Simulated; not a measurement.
**One crystal, many levels of theory: PbI2 (P6_3mc)**

Wanted: a ladder of band gaps for PbI2 (P6_3mc), from density functionals to G0W0.

Main program and level: unnamed code; density functionals, hybrids and G0W0, plane waves, PAW.

Most raw output is cut from this account.

In doubt: masses and optical values from hybrid runs of this build are listed as unsure (steps 7, 8), which bears on the screening that GW takes from such a start.

### 1. Starting point

The structure is hexagonal, space group P6_3mc (No. 186). The conventional cell has a = 4.557 Å, b = 4.557 Å, c = 13.958 Å, α = 90.00°, β = 90.00°, γ = 120.00°. Pb has 6 I at 3.22 Å nearest. Nearest to I lie 3 Pb at 3.22 Å. Nearest to I lie 3 Pb at 3.22 Å. Farther neighbours and most contacts between anions are not listed.

The cell and positions come from the Crystallography Open Database and are kept as given unless a step says otherwise. This is not the form that PbI2 usually takes at ambient conditions. Spin-orbit coupling is left out unless a step names it. The default PAW set here is soft_2. Its files were made with PBE.

### 2. LDA on the 6×6×2 mesh

Levels along a band path and on the mesh show where this functional puts the band edges.

This step: DFT, LDA, plane waves, PAW.

input.yaml

```yaml
crystal:
  lattice:
    - [4.557, 0.0, 0.0]
    - [-2.2785, 3.946477765, 0.0]
    - [0.0, 0.0, 13.958]
  atoms:
    - { symbol: Pb, position: [0.3333333333, 0.6666666667, 0.0] }
    - { symbol: Pb, position: [0.6666666667, 0.3333333333, 0.5] }
    - { symbol: I, position: [0.3333333333, 0.6666666667, 0.367] }
    - { symbol: I, position: [0.6666666667, 0.3333333333, 0.867] }
    - { symbol: I, position: [0.0, 0.0, 0.633] }
    - { symbol: I, position: [0.0, 0.0, 0.133] }
kpoints:
  mp_grid: { grid: [6, 6, 2] }
  band_path:
    path:
      - [[0.0, 0.0, 0.0], [0.5, 0.0, 0.0], [0.33333333, 0.33333333, 0.0], [0.0, 0.0, 0.0], [0.0, 0.0, 0.5], [0.5, 0.0, 0.5], [0.33333333, 0.33333333, 0.5], [0.0, 0.0, 0.5]]
      - [[0.5, 0.0, 0.5], [0.5, 0.0, 0.0]]
      - [[0.33333333, 0.33333333, 0.5], [0.33333333, 0.33333333, 0.0]]
    npoints: 10
hamiltonian:
  xc: lda
scf:
  occupations: { method: fermi_dirac, width: 0.02 }
  n_extra_bands: 6
output:
  eigenvalues: true
  write_density: true
  write_potential: true
  elf: true
  volumetric_format: npy
```

Launch:

```sh
$ dft run input.yaml --threads 3 --pin off --max-ram 64512MiB --backend cuda --events-out ev --progress --plain --runs-dir out --devices 1 --max-vram 24GiB  # rebuilt from the run's record
```

Elapsed: 5.3 s, on 1 × NVIDIA H100 80GB HBM3 (shared by 3 runs) with 3 threads of AMD EPYC 7R13 (Zen 3), shared host; peak memory 1.2 GiB.

This step gave:

```yaml
filled_bands: 48
gap: 2.031 eV
valence_top_at: Γ
conduction_bottom_at: Γ
least_direct_gap: 2.031 eV
```

Over mesh and path the gap is 2.031 eV, direct, at k = Γ.

### 3. LDA+SOC on the 6×6×2 mesh

This run has two-component orbitals with spin-orbit coupling.

This step: DFT, LDA with spin-orbit coupling, plane waves, PAW.

input.yaml, the sections that differ from step 2:

```yaml
kpoints:
  mp_grid: { grid: [6, 6, 2] }
  band_path:
    path:
      - [0.0, 0.0, 0.0]
      - [0.5, 0.0, 0.0]
      - [0.33333333, 0.33333333, 0.0]
      - [0.0, 0.0, 0.5]
      - [0.5, 0.0, 0.5]
      - [0.33333333, 0.33333333, 0.5]
    npoints: 1
scf:
  occupations: { method: fixed }
  n_extra_bands: 12
magnetization:
  noncollinear: true
  spin_orbit: true
output:
  eigenvalues: true
# crystal, hamiltonian: as in step 2
```

Elapsed: 6.5 s, on 1 × NVIDIA H100 80GB HBM3 (shared by 3 runs) with 3 threads; peak memory 1.2 GiB.

This step gave:

| Item | Value |
| --- | --- |
| gap | 1.269 eV |
| valence top at | Γ |
| conduction bottom at | Γ |
| least direct gap | 1.269 eV |

Over mesh and listed points the gap is 1.269 eV, direct, at k = Γ. LDA+SOC against LDA: 1.269 − 2.031 = −0.762 eV, with the same mesh, set of files (read in its fully relativistic form for the spin-orbit run) and cutoff, and both edges at the same k points. The spin-orbit run sees mesh and listed points alone, so its gap is an upper bound: the coupling can move an edge off these points, the more so as this crystal has no centre of inversion, and the change over the zone, its sign included where it is small, is not known.

### 4. HSE06 on the 6×6×2 mesh

HSE06 mixes in a quarter of exact exchange at short range.

This step: DFT, HSE06, plane waves, PAW.

Edit input.yaml of step 3 so:

```diff
@@ -24,9 +24,6 @@
 hamiltonian:
-  xc: lda
+  xc: hse06
 scf:
   occupations: { method: fixed }
-  n_extra_bands: 12
-magnetization:
-  noncollinear: true
-  spin_orbit: true
+  n_extra_bands: 6
 output:
```

Run time: 34 s. Hardware: 1 × NVIDIA H100 80GB HBM3 (shared by 3 runs) with 3 threads; peak memory 2 GiB.

This step gave:

```
gap                     : 2.914 eV
valence top at          : Γ
conduction bottom at    : Γ
least direct gap        : 2.914 eV
exact-exchange fraction : 0.25
```

Over mesh and listed points the gap is 2.914 eV, direct, at k = Γ. HSE06 against LDA: 2.914 − 2.031 = +0.883 eV, with the same mesh, files and cutoff, and both edges at the same k points.

### 5. PBE0 on the 6×6×2 mesh

PBE0 mixes in a quarter of exact exchange at all distances.

This step: DFT, PBE0, plane waves, PAW.

Edit input.yaml of step 4 so:

```diff
@@ -24,3 +24,3 @@
 hamiltonian:
-  xc: hse06
+  xc: pbe0
 scf:
```

Run time: 31 s. Hardware: 1 × NVIDIA H100 80GB HBM3 (shared by 3 runs) with 3 threads; peak memory 2 GiB; 68 s of CPU time.

This step gave:

```yaml
gap: 3.550 eV
valence_top_at: Γ
conduction_bottom_at: Γ
least_direct_gap: 3.550 eV
exact_exchange_fraction: 0.25
```

Over mesh and listed points the gap is 3.550 eV, direct, at k = Γ. PBE0 against HSE06: 3.550 − 2.914 = +0.636 eV, with the same mesh, files and cutoff, and both edges at the same k points.

### 6. G0W0@LDA, 6×6×2 mesh, 1263 empty bands, screening to 170 eV

G0W0 replaces the xc potential by a self-energy built once from the orbitals of the start. Levels are corrected in the window of bands that the input names, at points of the mesh.

This step: G0W0 on LDA, plane waves, PAW.

Edit input.yaml of step 5 so:

```diff
@@ -14,17 +14,11 @@
   mp_grid: { grid: [6, 6, 2] }
-  band_path:
-    path:
-      - [0.0, 0.0, 0.0]
-      - [0.5, 0.0, 0.0]
-      - [0.33333333, 0.33333333, 0.0]
-      - [0.0, 0.0, 0.5]
-      - [0.5, 0.0, 0.5]
-      - [0.33333333, 0.33333333, 0.5]
-    npoints: 1
 hamiltonian:
-  xc: pbe0
+  xc: lda
 scf:
   occupations: { method: fixed }
-  n_extra_bands: 6
-output:
-  eigenvalues: true
+gw:
+  n_empty_bands: 1263
+  ecut_chi: 170.0
+  qp_bands: [v2, c2]
+  qp_kpoints: band_edges
+  screening: { model: contour_deformation }
```

It took 2.4 min on 1 × NVIDIA H100 80GB HBM3 (shared by 3 runs) with 3 threads; peak memory 6.9 GiB.

Numbers from this step:

```yaml
bands_summed: 1311
rpa_eps_infinity_on_this_mesh_eigenvalues: 4.907, 6.608, 6.608
plane_waves_in_the_screening_matrix: 1265
g0w0_gap_over_the_corrected_points: 3.128 eV
k_of_the_valence_top: 0, 0, 0
k_of_the_conduction_bottom: 0, 0, 0
starting_gap_on_the_mesh: 2.031 eV
z_at_the_valence_top: 0.7634
z_at_the_conduction_bottom: 0.7952
least_direct_g0w0_gap_over_the_corrected_points: 3.128 eV
```

Over all 14 irreducible mesh points the G0W0 gap is 3.128 eV, direct, at k = Γ. The LDA gap of this run on the mesh is 2.031 eV. The two states that bound the G0W0 gap lie that far apart at the start, so the correction of the gap is 3.128 − 2.031 = +1.097 eV.

### 7. G0W0@HSE06, 6×6×2 mesh, 1263 empty bands, screening to 170 eV

This step: G0W0 on HSE06, plane waves, PAW.

Edit input.yaml of step 6 so:

```diff
@@ -15,3 +15,3 @@
 hamiltonian:
-  xc: lda
+  xc: hse06
 scf:
```

Run time: 7.6 min. Hardware: 1 × NVIDIA H100 80GB HBM3 (shared by 3 runs) with 3 threads; peak memory 7.4 GiB.

Numbers from this step:

| Item | Value |
| --- | --- |
| bands summed | 1311 |
| RPA ε∞ on this mesh (eigenvalues) | 3.994, 5.072, 5.072 |
| plane waves in the screening matrix | 1265 |
| G0W0 gap over the corrected points | 3.534 eV |
| k of the valence top | 0, 0, 0 |
| k of the conduction bottom | 0, 0, 0 |
| starting gap on the mesh | 2.914 eV |
| Z at the valence top | 0.7945 |
| Z at the conduction bottom | 0.8197 |
| least direct G0W0 gap over the corrected points | 3.534 eV |

Over all 14 irreducible mesh points the G0W0 gap is 3.534 eV, direct, at k = Γ. The HSE06 gap of this run on the mesh is 2.914 eV. The two states that bound the G0W0 gap lie that far apart at the start, so the correction of the gap is 3.534 − 2.914 = +0.620 eV. G0W0@HSE06 against G0W0@LDA with 1311 bands: 3.534 − 3.128 = +0.406 eV, with the same mesh, files and cutoffs, and both edges at the same k points.

### 8. G0W0@PBE0, 6×6×2 mesh, 1263 empty bands, screening to 170 eV

This step: G0W0 on PBE0, plane waves, PAW.

Edit input.yaml of step 7 so:

```diff
@@ -15,3 +15,3 @@
 hamiltonian:
-  xc: hse06
+  xc: pbe0
 scf:
```

Elapsed: 5.6 min, on 1 × NVIDIA H100 80GB HBM3 (shared by 3 runs) with 3 threads; peak memory 7.4 GiB; 7.5 min of CPU time.

Numbers from this step:

```
bands summed                                    : 1311
RPA ε∞ on this mesh (eigenvalues)               : 3.728, 4.614, 4.614
plane waves in the screening matrix             : 1265
G0W0 gap over the corrected points              : 3.728 eV
k of the valence top                            : 0, 0, 0
k of the conduction bottom                      : 0, 0, 0
starting gap on the mesh                        : 3.550 eV
Z at the valence top                            : 0.8094
Z at the conduction bottom                      : 0.8323
least direct G0W0 gap over the corrected points : 3.728 eV
```

Over all 14 irreducible mesh points the G0W0 gap is 3.728 eV, direct, at k = Γ. The PBE0 gap of this run on the mesh is 3.550 eV. The two states that bound the G0W0 gap lie that far apart at the start, so the correction of the gap is 3.728 − 3.550 = +0.178 eV. G0W0@PBE0 against G0W0@HSE06 with 1311 bands: 3.728 − 3.534 = +0.194 eV, with the same mesh, files and cutoffs, and both edges at the same k points.

### 9. Gap and time by level

Each gap is the least one over the points named; times are wall times on shared hosts, not benchmarks. A G0W0 time includes the run's own self-consistent start. Runs with listed points see these and the mesh alone, so an edge that moves elsewhere is missed. Rows marked * are further runs, not shown as steps, whose inputs differ from the G0W0 step on the same start in the columns given; solver thresholds can differ too.

```tsv
level	mesh	files, cutoff	bands summed, screening	points	gap (eV)	valence top	conduction bottom	least direct gap (eV)	time
LDA	6×6×2	soft_2 PAW, 420 eV	-	mesh and path	2.031	Γ	Γ	2.031	5.3 s
LDA+SOC	6×6×2	soft_2 PAW, 420 eV	-	mesh and listed points	1.269	Γ	Γ	1.269	6.5 s
HSE06	6×6×2	soft_2 PAW, 420 eV	-	mesh and listed points	2.914	Γ	Γ	2.914	34 s
PBE0	6×6×2	soft_2 PAW, 420 eV	-	mesh and listed points	3.550	Γ	Γ	3.550	31 s
G0W0@LDA*	6×6×2	soft_2 PAW, 420 eV	255, 51 eV	all 14 irreducible mesh points	2.872	Γ	Γ	2.872	30 s
G0W0@LDA*	6×6×2	soft_2 PAW, 420 eV	635, 102 eV	all 14 irreducible mesh points	3.037	Γ	Γ	3.037	98 s
G0W0@LDA	6×6×2	soft_2 PAW, 420 eV	1311, 170 eV	all 14 irreducible mesh points	3.128	Γ	Γ	3.128	2.4 min
G0W0@HSE06	6×6×2	soft_2 PAW, 420 eV	1311, 170 eV	all 14 irreducible mesh points	3.534	Γ	Γ	3.534	7.6 min
G0W0@PBE0	6×6×2	soft_2 PAW, 420 eV	1311, 170 eV	all 14 irreducible mesh points	3.728	Γ	Γ	3.728	5.6 min
```

### 10. Results

```yaml
lda_over_mesh_and_path: 2.031 eV
lda_soc_over_mesh_and_listed_points: 1.269 eV
hse06_over_mesh_and_listed_points: 2.914 eV
pbe0_over_mesh_and_listed_points: 3.550 eV
g0w0_lda_1311_bands_6x6x2_over_all_14_irreducible_mesh_points: 3.128 eV
g0w0_hse06_over_all_14_irreducible_mesh_points: 3.534 eV
g0w0_pbe0_over_all_14_irreducible_mesh_points: 3.728 eV
known_limits: finite bands, screening cutoff and k mesh; no spin-orbit coupling in G0W0
```

In words: The rows run from 1.269 eV (LDA+SOC) to 3.728 eV (G0W0@PBE0). They differ in bands and screening cutoff of G0W0 and the points over which the gap was sought as well as in level, so only pairs that share these are like for like. LDA+SOC against LDA: 1.269 − 2.031 = −0.762 eV, with the same mesh, set of files (read in its fully relativistic form for the spin-orbit run) and cutoff, and both edges at the same k points. The spin-orbit run sees mesh and listed points alone, so its gap is an upper bound: the coupling can move an edge off these points, the more so as this crystal has no centre of inversion, and the change over the zone, its sign included where it is small, is not known. HSE06 against LDA: 2.914 − 2.031 = +0.883 eV, with the same mesh, files and cutoff, and both edges at the same k points. PBE0 against HSE06: 3.550 − 2.914 = +0.636 eV, with the same mesh, files and cutoff, and both edges at the same k points. G0W0@HSE06 against G0W0@LDA with 1311 bands: 3.534 − 3.128 = +0.406 eV, with the same mesh, files and cutoffs, and both edges at the same k points. G0W0@PBE0 against G0W0@HSE06 with 1311 bands: 3.728 − 3.534 = +0.194 eV, with the same mesh, files and cutoffs, and both edges at the same k points. G0W0@LDA (1311 bands, 6×6×2) moves the gap of its own start on the mesh by 3.128 − 2.031 = +1.097 eV, between the same two levels. Both edges that LDA shows over mesh and path lie at k points where levels were corrected. Levels at other points were not corrected, so a lower G0W0 gap elsewhere in the zone is not ruled out. G0W0@HSE06 moves the gap of its own start on the mesh by 3.534 − 2.914 = +0.620 eV, between the same two levels. Both edges that HSE06 shows over mesh and listed points lie at k points where levels were corrected. Levels at other points were not corrected, so a lower G0W0 gap elsewhere in the zone is not ruled out. G0W0@PBE0 moves the gap of its own start on the mesh by 3.728 − 3.550 = +0.178 eV, between the same two levels. Both edges that PBE0 shows over mesh and listed points lie at k points where levels were corrected. Levels at other points were not corrected, so a lower G0W0 gap elsewhere in the zone is not ruled out. What spin-orbit coupling does to the G0W0 levels was not computed, so no sum with the G0W0 gap is formed. For G0W0@LDA: from 255 bands and 51 eV to 1311 bands and 170 eV the gap moves by 3.128 − 2.872 = +0.256 eV (rung by rung 2.872, 3.037, 3.128 eV); bands and screening cutoff rise together, so their parts are not told apart. A line in one over the bands through the two highest rungs gives 3.128 + (3.128 − 3.037) × 635 / (1311 − 635) = 3.213 eV, and through the pair below 3.037 + (3.037 − 2.872) × 255 / (635 − 255) = 3.148 eV. The two differ by 0.065 eV, not under the 0.030 eV asked, so the law does not hold well over these rungs and the limit is not known. The other G0W0 rows are shown at one basis each (1311 bands), so their distance from the limit is not known here. The G0W0 runs are scalar-relativistic. No pair of G0W0 runs that differ in the mesh alone is shown (6×6×2 is a supercell whose nearest images lie 27 Å apart), so the error from the mesh is not known here. G0W0@LDA runs of this series with other atomic data on the same mesh, not shown as steps, give 3.118 eV (hard PAW, 580 eV, 1928 bands, screening to 221 eV); where bands and cutoffs differ too, the part of the files is not isolated.

[Paths, hosts, dates, memory and timing lines, banners, echoed tables and standing remarks are left out of the program output.]

[Logs are printed without paths, hosts, clocks, repeated set-up lines and the standing remarks that a program may print on its own settings, such as how far it seeks lower states.]

[Runs of the session that timed out or met a known fault of the program may be left out.]

[Cells called generated may have been cut or substituted from an entry of the Crystallography Open Database or the Materials Project.]

[Hosts, paths, dates, database ids (printed as entryN), source tags and the programs' standing remarks are cut or masked in the printed files.]

[Where an RPA ε∞ is given, it is that of the G0W0 mesh and is not shown converged in it. Names of k-points follow the symmetry that the program found, which can be lower than the space group named. Band edges on a path are those of the sampled points; other points can move an edge, and change direct to indirect where valleys lie close.]

[Hybrid gaps are those of their k-mesh and are not shown converged in it.]
